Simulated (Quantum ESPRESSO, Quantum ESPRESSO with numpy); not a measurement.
# Carriers in NaHO, part 2 of 2

Wanted: the gap, valleys, effective masses and constant-relaxation-time transport of NaHO.

Quantum ESPRESSO 7.5; DFT PBEsol, scalar-relativistic, plane waves, GBRV ultrasoft pseudopotentials.

So far. Step 6 (Bands along a path): The path shows a direct gap of 3.36 eV (valence top at Γ, conduction bottom at Γ). Step 7 (Effective masses): The refined gap is 3.357 eV, within a few meV of the value on the ground-state mesh.

### 8. Boltzmann transport at constant relaxation time

The bands are interpolated by star functions and summed on a fine mesh. With rigid bands and one relaxation time τ, the Seebeck coefficient is free of τ and the conductivities scale with it.

This step: DFT PBEsol, scalar-relativistic, plane waves, GBRV ultrasoft pseudopotentials (Quantum ESPRESSO with numpy post-processing).

This step gave:

```yaml
hole_density_of_states_mass_at_300_k: 7.94 m_e, all valleys
electron_density_of_states_mass_at_300_k: 0.435 m_e, all valleys; rough where light
gap_used: 3.357 eV
```

Rigid bands, constant relaxation time; rows that the mesh does not resolve are left out; y agrees with x. Transport, by row, the first 40 of 46 rows:

```
T (K)  doping (cm^-3, + holes)  mu - E_VBM (eV)  S x (uV/K)  S z (uV/K)  sigma/tau x (1/(Ω m s))  sigma/tau z (1/(Ω m s))  kappa_e/tau x (W/(m K s))  kappa_e/tau z (W/(m K s))  S² sigma/tau x (W/(m K² s))  S² sigma/tau z (W/(m K² s))  R_H, B along z (cm³/C)  Lorenz number (1e-8 V²/K²)  conductivity mass (m_e)  minority/majority carriers  mean S with tau ~ 1/DOS (uV/K)
  300                 -1.00e21            4.083         -11       -13.4                  4.98e19                  4.86e19                    3.58e14                    3.42e14                       6.00e9                       8.79e9                 -0.0062                        2.38                     0.57                    1.50e-69                            -5.8
  300                 -3.00e20            3.707       -30.9         -34                  1.73e19                  1.59e19                    1.27e14                    1.14e14                      1.65e10                      1.84e10                 -0.0209                        2.43                    0.502                    9.80e-63                           -12.6
  300                 -1.00e19            3.378      -196.3      -196.9                  6.61e17                  5.82e17                    3.86e12                    3.42e12                      2.54e10                      2.26e10                  -0.626                        1.95                    0.444                    1.00e-55                            -161
  300                 -3.00e18            3.338      -292.7      -293.6                  1.99e17                  1.75e17                    1.12e12                    9.91e11                      1.71e10                      1.51e10                   -2.09                        1.88                    0.442                    1.60e-54                          -251.3
  300                 -1.00e18            3.307      -385.1      -386.1                  6.66e16                  5.84e16                    3.71e11                    3.27e11                       9.87e9                       8.71e9                   -6.26                        1.86                    0.441                    1.50e-53                          -341.9
  300                 -1.00e17            3.247      -582.5      -583.5                  6.66e15                  5.84e15                    3.70e10                    3.25e10                       2.26e9                       1.99e9                   -62.6                        1.85                    0.441                    1.60e-51                          -538.5
  300                  1.00e17           0.2232         962       961.3                  1.12e15                  7.05e14                     6.07e9                     4.13e9                       1.04e9                       6.52e8                    80.6                        1.84                     2.86                    1.60e-51                           906.1
  300                  1.00e18           0.1637       763.6       762.9                  1.12e16                  7.05e15                    6.07e10                    4.13e10                       6.55e9                       4.10e9                    8.06                        1.84                     2.86                    1.60e-53                           707.7
  300                  3.00e18           0.1352         669       668.3                  3.37e16                  2.12e16                    1.82e11                    1.24e11                      1.51e10                       9.44e9                    2.68                        1.84                     2.87                    1.80e-54                           613.1
  300                  1.00e19            0.104       565.3       564.7                  1.12e17                  7.05e16                    6.07e11                    4.13e11                      3.59e10                      2.25e10                   0.805                        1.84                     2.87                    1.60e-55                           509.5
  300                  3.00e19           0.0753       470.9       470.5                  3.37e17                  2.11e17                    1.82e12                    1.24e12                      7.46e10                      4.67e10                   0.268                        1.84                     2.87                    1.80e-56                           415.2
  300                  1.00e20           0.0431       368.1       368.3                  1.12e18                  7.00e17                    6.11e12                    4.13e12                      1.52e11                      9.50e10                  0.0798                        1.85                     2.88                    1.50e-57                           312.9
  300                  3.00e20           0.0119       276.2         278                  3.34e18                  2.08e18                    1.85e13                    1.24e13                      2.55e11                      1.61e11                  0.0261                        1.88                      2.9                    1.50e-58                           222.2
  300                  1.00e21          -0.0289       182.4       187.1                  1.08e19                  6.74e18                    6.25e13                    4.10e13                      3.60e11                      2.36e11                 0.00748                        1.95                     2.97                    9.50e-60                             132
  600                 -1.00e21            4.079       -28.6       -30.7                  4.93e19                  4.78e19                    7.09e14                    6.89e14                      4.03e10                      4.50e10                -0.00624                         2.4                    0.577                    9.70e-35                           -12.2
  600                 -3.00e20            3.701       -59.6       -61.8                  1.72e19                  1.58e19                    2.36e14                    2.18e14                      6.14e10                      6.04e10                 -0.0208                        2.29                    0.504                    4.90e-31                           -30.8
  600                 -1.00e20            3.517      -111.8      -113.5                  6.16e18                  5.52e18                    7.76e13                    7.04e13                      7.70e10                      7.12e10                 -0.0625                        2.11                    0.474                    5.10e-29                           -73.7
  600                 -3.00e19            3.401      -193.6      -195.1                  1.91e18                  1.70e18                    2.22e13                    2.00e13                      7.14e10                      6.45e10                  -0.209                        1.95                    0.461                    1.60e-27                          -152.6
  600                 -1.00e19            3.328      -280.9      -282.3                  6.42e17                  5.69e17                    7.22e12                    6.49e12                      5.06e10                      4.54e10                  -0.626                        1.88                    0.456                    2.00e-26                          -237.9
  600                 -3.00e18             3.26      -381.9      -383.3                  1.93e17                  1.71e17                    2.14e12                    1.93e12                      2.82e10                      2.52e10                   -2.09                        1.86                    0.455                    2.50e-25                          -337.7
  600                 -1.00e18            3.201      -475.7      -477.2                  6.45e16                  5.71e16                    7.13e11                    6.40e11                      1.46e10                      1.30e10                   -6.26                        1.85                    0.454                    2.30e-24                          -431.2
  600                 -1.00e17            3.081      -673.8      -675.2                  6.45e15                  5.71e15                    7.12e10                    6.39e10                       2.93e9                       2.60e9                   -62.6                        1.85                    0.454                    2.30e-22                            -629
  600                  1.00e17           0.5058        1049        1056                  9.88e14                  6.40e14                     9.02e9                     6.28e9                       1.09e9                       7.13e8                    72.2                        1.55                     3.23                    2.30e-22                            1002
  600                  1.00e18           0.3867       850.3       857.2                  9.88e15                  6.40e15                    9.02e10                    6.28e10                       7.14e9                       4.70e9                    7.22                        1.55                     3.23                    2.30e-24                             804
  600                  3.00e18           0.3299       755.6       762.6                  2.96e16                  1.92e16                    2.70e11                    1.88e11                      1.69e10                      1.12e10                    2.41                        1.55                     3.23                    2.60e-25                           709.4
  600                  1.00e19           0.2676       651.9       658.9                  9.88e16                  6.40e16                    9.02e11                    6.28e11                      4.20e10                      2.78e10                   0.722                        1.55                     3.23                    2.30e-26                           605.7
  600                  3.00e19           0.2106       557.3       564.3                  2.96e17                  1.92e17                    2.70e12                    1.88e12                      9.20e10                      6.11e10                    0.24                        1.55                     3.23                    2.60e-27                           511.2
  600                  1.00e20           0.1477       453.8       460.9                  9.85e17                  6.38e17                    9.01e12                    6.27e12                      2.03e11                      1.36e11                   0.072                        1.55                     3.24                    2.30e-28                           408.1
  600                  3.00e20           0.0891         360       367.2                  2.94e18                  1.91e18                    2.70e13                    1.88e13                      3.81e11                      2.57e11                  0.0238                        1.56                     3.25                    2.50e-29                           315.2
  600                  1.00e21           0.0205         259       266.5                  9.64e18                  6.29e18                    8.95e13                    6.22e13                      6.47e11                      4.47e11                 0.00702                        1.57                     3.31                    2.00e-30                           217.4
  900                 -1.00e21            4.073       -42.8         -46                  4.90e19                  4.76e19                    1.03e15                    1.01e15                      8.99e10                      1.01e11                -0.00625                        2.35                    0.581                    5.30e-23                           -19.5
  900                 -3.00e20            3.689       -86.8       -89.9                  1.70e19                  1.57e19                    3.32e14                    3.10e14                      1.28e11                      1.27e11                 -0.0209                        2.18                     0.51                    2.50e-20                           -50.6
  900                 -1.00e20            3.494        -152      -154.7                  6.03e18                  5.44e18                    1.08e14                    9.95e13                      1.39e11                      1.30e11                 -0.0626                           2                    0.483                    9.20e-19                          -107.2
  900                 -3.00e19            3.357      -242.5      -244.9                  1.86e18                  1.66e18                    3.15e13                    2.88e13                      1.09e11                      9.97e10                  -0.209                         1.9                    0.472                    1.80e-17                            -195
  900                 -1.00e19            3.258        -333      -335.3                  6.23e17                  5.57e17                    1.04e13                    9.47e12                      6.91e10                      6.27e10                  -0.627                        1.86                    0.469                    1.90e-16                          -284.5
  900                 -3.00e18             3.16      -435.2      -437.5                  1.88e17                  1.68e17                    3.09e12                    2.83e12                      3.55e10                      3.21e10                   -2.09                        1.84                    0.467                    2.30e-15                          -386.3
  900                 -1.00e18            3.074      -529.4      -531.7                  6.26e16                  5.59e16                    1.03e12                    9.41e11                      1.75e10                      1.58e10                   -6.27                        1.84                    0.467                    2.10e-14                          -480.4
  900                 -1.00e17            2.894      -727.6      -729.9                  6.26e15                  5.59e15                    1.03e11                    9.40e10                       3.31e9                       2.98e9                   -62.7                        1.84                    0.467                    2.10e-12                          -678.6
  900                  1.00e17            0.809        1090        1100                  8.79e14                  5.91e14                    1.04e10                     7.64e9                       1.04e9                       7.15e8                    71.3                        1.35                      3.6                    2.10e-12                            1055
  900                  1.00e18           0.6304       892.1       901.3                  8.79e15                  5.91e15                    1.04e11                    7.64e10                       6.99e9                       4.80e9                    7.13                        1.35                      3.6                    2.10e-14                           856.7
```

Mean of the diagonal. The Seebeck coefficient by p-type doping:

```
p-type doping (cm^-3)  300 K (μV/K)  600 K (μV/K)  900 K (μV/K)
               1.0e17           962          1051          1094
               1.0e18           763           853           895
               3.0e18           669           758           800
               1.0e19           565           654           697
               3.0e19           471           560           602
               1.0e20           368           456           498
               3.0e20           277           362           404
               1.0e21           184           262           301
```

Table of density of states by energy, zero at the valence-band maximum; read off at these points:

energy (eV), density of states (states/eV/cell) and a bar:
```
   -1.500       0.23 ##
   -1.250       2.47 #################
   -1.000       2.37 ################
   -0.750       3.38 #######################
   -0.620       4.44 ##############################
   -0.500       3.49 ########################
   -0.250       2.68 ##################
    0.000       0.29 ##
    0.250       0.00 
    0.500       0.00 
    0.750       0.00 
    1.000       0.00 
    1.250       0.00 
    1.500       0.00 
    1.750       0.00 
    2.000       0.00 
    2.250       0.00 
    2.500       0.00 
    2.750       0.00 
    3.000       0.00 
    3.250       0.00 
    3.500       0.03 
    3.750       0.04 
    4.000       0.06 
    4.250       0.08 #
    4.500       0.09 #
    4.750       0.15 #
```

Settings: bands on 12×12×12 points, 1105 star functions (5 a point), sums on 63×63×63; no shift of the gap.

The thermal density-of-states mass of electrons, 0.43 mₑ, agrees with 0.43 mₑ from the curvature and the valley count.

### 9. Summary of results

```json
{
  "gap": "3.357 eV, direct",
  "valence-band maximum": "Γ",
  "conduction-band minimum": "Γ",
  "electron masses (mₑ)": "0.407, 0.407, 0.476",
  "hole masses along [100], from the top branch down (mₑ)": "5.79, 0.558",
  "hole masses along [001], from the top branch down (mₑ)": "3.71, 3.71",
  "Seebeck coefficient at 300 K, n-type 1e19 cm⁻³ (x, y, z)": "-196, -196, -197 µV/K",
  "Seebeck coefficient at 300 K, p-type 1e19 cm⁻³ (x, y, z)": "565, 565, 565 µV/K"
}
```

**Reading.** NaHO has a direct gap of 3.36 eV at this level, from Γ to Γ, with conductivity masses of 0.43 mₑ (from the curvature) for electrons and 2.9 mₑ (thermal average) for holes. The valence top is 2-fold degenerate, so holes have several branches whose masses depend on direction. Between 1e17 and 1e18 cm⁻³ the Seebeck coefficient of holes falls by 198 µV/K, the (k/e) ln 10 = 198 µV/K a decade of a non-degenerate gas. Semilocal functionals usually give gaps that are too small, and light masses that are too light along with them. An elastic constant combination is negative: this structure is mechanically unstable.

Measured cost of this study's runs, whether or not they are used above (Quantum ESPRESSO's pw.x, PBEsol, NaHO, 3 atoms, cutoff 45 Ry), all on 4 MPI ranks of AMD EPYC 9R45 (Zen 5), shared host:

| run | k-mesh | dense mesh | runs | wall time |
| --- | --- | --- | --- | --- |
| SCF | 6×6×6 | – | 1 | 2.2 s |
| cell relaxation | 9×9×9 | – | 1 | 32 s |
| SCF | 9×9×9 | – | 1 | 3.2 s |
| states at fixed density | 12×12×12 | 12×12×12 | 1 | 4.1 s |
| bands at fixed density | – | – | 2 | 2.3 to 2.5 s each |

Each time is that of one step. Some steps read the files of earlier runs, which need not all be listed here.

[Launcher and loader lines and one remark on files are left out of these logs.]

[Logs are printed without paths, hosts, clocks, repeated set-up lines and the standing remarks that a program may print on its own settings, such as how far it seeks lower states.]

[Hosts, paths, dates, database ids (printed as entryN), source tags and the programs' standing remarks are cut or masked in the printed files.]
